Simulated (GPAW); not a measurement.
# TlBiS2 (R-3m): G0W0 with GPAW, start to end

Aim: the G0W0 gap of TlBiS2 (R-3m) on LDA, step by step.

Method: LDA and many-body steps on it, plane waves, in GPAW 26.7.0.

This is a report of a sequence of runs, with most program output left out.

### 1. Set-up

The structure is trigonal, space group R-3m (No. 166). Conventional cell: a = 4.104 Å, b = 4.104 Å, c = 21.872 Å, α = 90.00°, β = 90.00°, γ = 120.00°. Nearest to Tl lie 6 S at 3.16 Å. Nearest to Bi lie 6 S at 2.83 Å. Nearest to S lie 3 Bi at 2.83 Å and 3 Tl at 3.16 Å. Farther neighbours and most contacts between anions are not listed.

The cell and positions come from the Crystallography Open Database and are kept as given unless a step says otherwise. Spin-orbit coupling is left out unless a step names it.

### 2. Ground state

This step: GPAW 26.7.0; DFT, LDA, plane waves, PAW.

The ground-state density comes first.

File run.py:

```python
import json
import numpy as np
from gpaw.mpi import world
from ase import Atoms
from gpaw import GPAW, PW, FermiDirac

atoms = Atoms(['Tl', 'Bi', 'S', 'S'],
    cell=[[2.0520500000, 1.1847516199, 7.2906666667],
      [-2.0520500000, 1.1847516199, 7.2906666667],
      [0.0000000000, -2.3695032398, 7.2906666667]],
    scaled_positions=[[0.5000000000, 0.5000000000, 0.5000000000],
      [0.0000000000, 0.0000000000, 0.0000000000],
      [0.2624000000, 0.2624000000, 0.2624000000],
      [0.7376000000, 0.7376000000, 0.7376000000]],
    pbc=(True, True, True))
calc = GPAW(mode=PW(450),
    xc='LDA',
    kpts={'size': (6, 6, 6), 'gamma': True},
    occupations=FermiDirac(0.001),
    nbands=-8,
    convergence={'density': 1e-6, 'bands': -3},
    maxiter=100,
    txt='gs.txt')
atoms.calc = calc
res = {'energy': atoms.get_potential_energy()}
kpts = calc.get_ibz_k_points()
res['kpts'] = kpts
res['eigenvalues'] = [calc.get_eigenvalues(kpt=k) for k in range(len(kpts))]
res['n_electrons'] = calc.get_number_of_electrons()
calc.write('gs.gpw')

if world.rank == 0:
    with open('result.json', 'w') as f:
        json.dump(res, f, default=lambda x: x.tolist())
```

On the command line:

```bash
$ mpirun -n 4 gpaw python run.py
```

Elapsed: 31 s, on 4 MPI ranks of Arm Neoverse V1, shared host; peak memory 0.98 GiB.

Numbers from this step:

| Quantity | Value |
| --- | --- |
| total energy | -19.49 eV |
| gap | 0.1919 eV |
| k of the valence top | 0, 0, 0 |
| k of the conduction bottom | 0, 0, 0 |
| least direct gap | 0.1919 eV |

The gap is direct, at Γ.

### 3. Empty states on the mesh, 4×4×4 mesh, 71 bands

The sums over transitions need many empty states on a uniform mesh; this step solves for them.

File run.py:

```python
import json
import numpy as np
from gpaw.mpi import world
from gpaw import GPAW

calc = GPAW('gs.gpw').fixed_density(kpts={'size': (4, 4, 4), 'gamma': True},
    nbands=82,
    convergence={'bands': 71},
    txt='nscf.txt')
calc.write('full.gpw', mode='all')
res = {}
kpts = calc.get_ibz_k_points()
res['kpts'] = kpts
res['eigenvalues'] = [calc.get_eigenvalues(kpt=k) for k in range(len(kpts))]
res['n_electrons'] = calc.get_number_of_electrons()

if world.rank == 0:
    with open('result.json', 'w') as f:
        json.dump(res, f, default=lambda x: x.tolist())
```

On the command line:

```bash
$ mpirun -n 4 gpaw python run.py
```

Run time: 54 s. Hardware: 4 MPI ranks; peak memory 1.1 GiB; 3.6 min of CPU time.

This step gave:

- gap: 0.1919 eV
- k of the valence top: 0, 0, 0
- k of the conduction bottom: 0, 0, 0
- least direct gap: 0.1919 eV
- k points computed: 13
- lowest point of the top converged band, above the valence top: 28.59 eV

On this mesh the gap is 0.192 eV.

### 4. Screening and self-energy, 4×4×4 mesh, 61 bands, screening to 40 eV

Now the one-shot GW correction: screening in the RPA, then the self-energy of the levels asked for.

This step: G0W0 on LDA, plane waves, PAW.

File run.py:

```python
import json
import numpy as np
from gpaw.mpi import world
from gpaw.response.g0w0 import G0W0

gw = G0W0('full.gpw',
    filename='gw',
    kpts=[0],
    bands=(18, 22),
    ecut=40,
    nbands=61,
    integrate_gamma='WS',
    ppa=True)
gw.calculate()
res = {mode: {k: v for k, v in r.items() if k != 'sigma_eskwn'}
       for mode, r in gw.all_results.items()}

if world.rank == 0:
    with open('result.json', 'w') as f:
        json.dump(res, f, default=lambda x: x.tolist())
```

On the command line:

```bash
$ mpirun -n 4 gpaw python run.py
```

Elapsed: 2 min, on 4 MPI ranks; peak memory 2.8 GiB; 8.1 min of CPU time.

This step gave:

```yaml
g0w0_gap_on_the_points_computed: 0.2236 eV
least_direct_g0w0_gap_on_the_computed_points: 0.2236 eV
z_at_the_valence_top: 0.7827
z_at_the_conduction_bottom: 0.8053
starting_gap_on_the_mesh: 0.1919 eV
k_of_the_valence_top: 0, 0, 0
k_of_the_conduction_bottom: 0, 0, 0
```

The gap on the mesh goes from 0.19 eV to 0.22 eV, a correction of +0.03 eV.

Limits: finite bands, cutoff and mesh; model gap, bands may invert with spin-orbit coupling; no spin-orbit coupling. v1 is the top filled band, c1 the lowest empty one. The levels before and after the correction (eV, zero at the valence-band top of each column):

```
           conduction bottom  valence top
Kohn-Sham               0.19         0.00
     G0W0               0.22         0.00
```

```
           level  energy (eV)
Kohn-Sham   Γ v2       -1.645
Kohn-Sham   Γ v1        0.000
Kohn-Sham   Γ c1        0.192
Kohn-Sham   Γ c2        1.796
     G0W0   Γ v2       -2.073
     G0W0   Γ v1        0.000
     G0W0   Γ c1        0.224
     G0W0   Γ c2        2.126
```

### 5. Where the time went

Times are wall times on 4 MPI ranks of Arm Neoverse V1, shared host, good to a factor of about two.

```
                     step   time  share  memory (GiB)
             ground state   31 s   15 %          0.98
 empty states on the mesh   54 s   26 %           1.1
screening and self-energy  2 min   59 %           2.8
```

### 6. What came out

- LDA gap: 0.19 eV, direct
- G0W0 gap on the mesh: 0.22 eV
- GW settings: 4×4×4 mesh, 61 bands, screening to 40 eV, Godby-Needs plasmon pole
- known limits: not at the basis limit; model gap, bands may invert with spin-orbit coupling; no spin-orbit coupling

G0W0 moves the gap on the mesh from 0.19 eV to 0.22 eV (+0.03 eV), with Z of 0.78 and 0.81 at the edges. Only 1 of the mesh's irreducible points was corrected, so a valley elsewhere could overtake. The dearest step here is «screening and self-energy». Bands and cutoff are finite, so the gap is not at the basis limit. The miss can reach some tenths of an eV and take either sign; the mesh is an error of its own. These stock PAW sets were not made for GW. In the G0W0 run levels were corrected at 1 k point alone, so a gap called «on the mesh» is the least over those, and an edge elsewhere would be missed. Where an edge is built on 6p states of lead, bismuth or thallium, scalar-relativistic gaps usually stand too wide, by a few tenths to over one eV. With atoms this heavy and so narrow a gap, spin-orbit coupling can invert the bands. These scalar-relativistic gaps are then model values, not to be set against experiment, and a spin-orbit change taken from DFT can't simply be added.

[Paths, hosts, dates, memory and timing lines, banners, echoed tables and standing remarks are left out of the program output.]

[Logs are printed without paths, hosts, clocks, repeated set-up lines and the standing remarks that a program may print on its own settings, such as how far it seeks lower states.]

[Runs of the session that timed out or met a known fault of the program may be left out.]

[Hosts, paths, dates, database ids (printed as entryN), source tags and the programs' standing remarks are cut or masked in the printed files.]
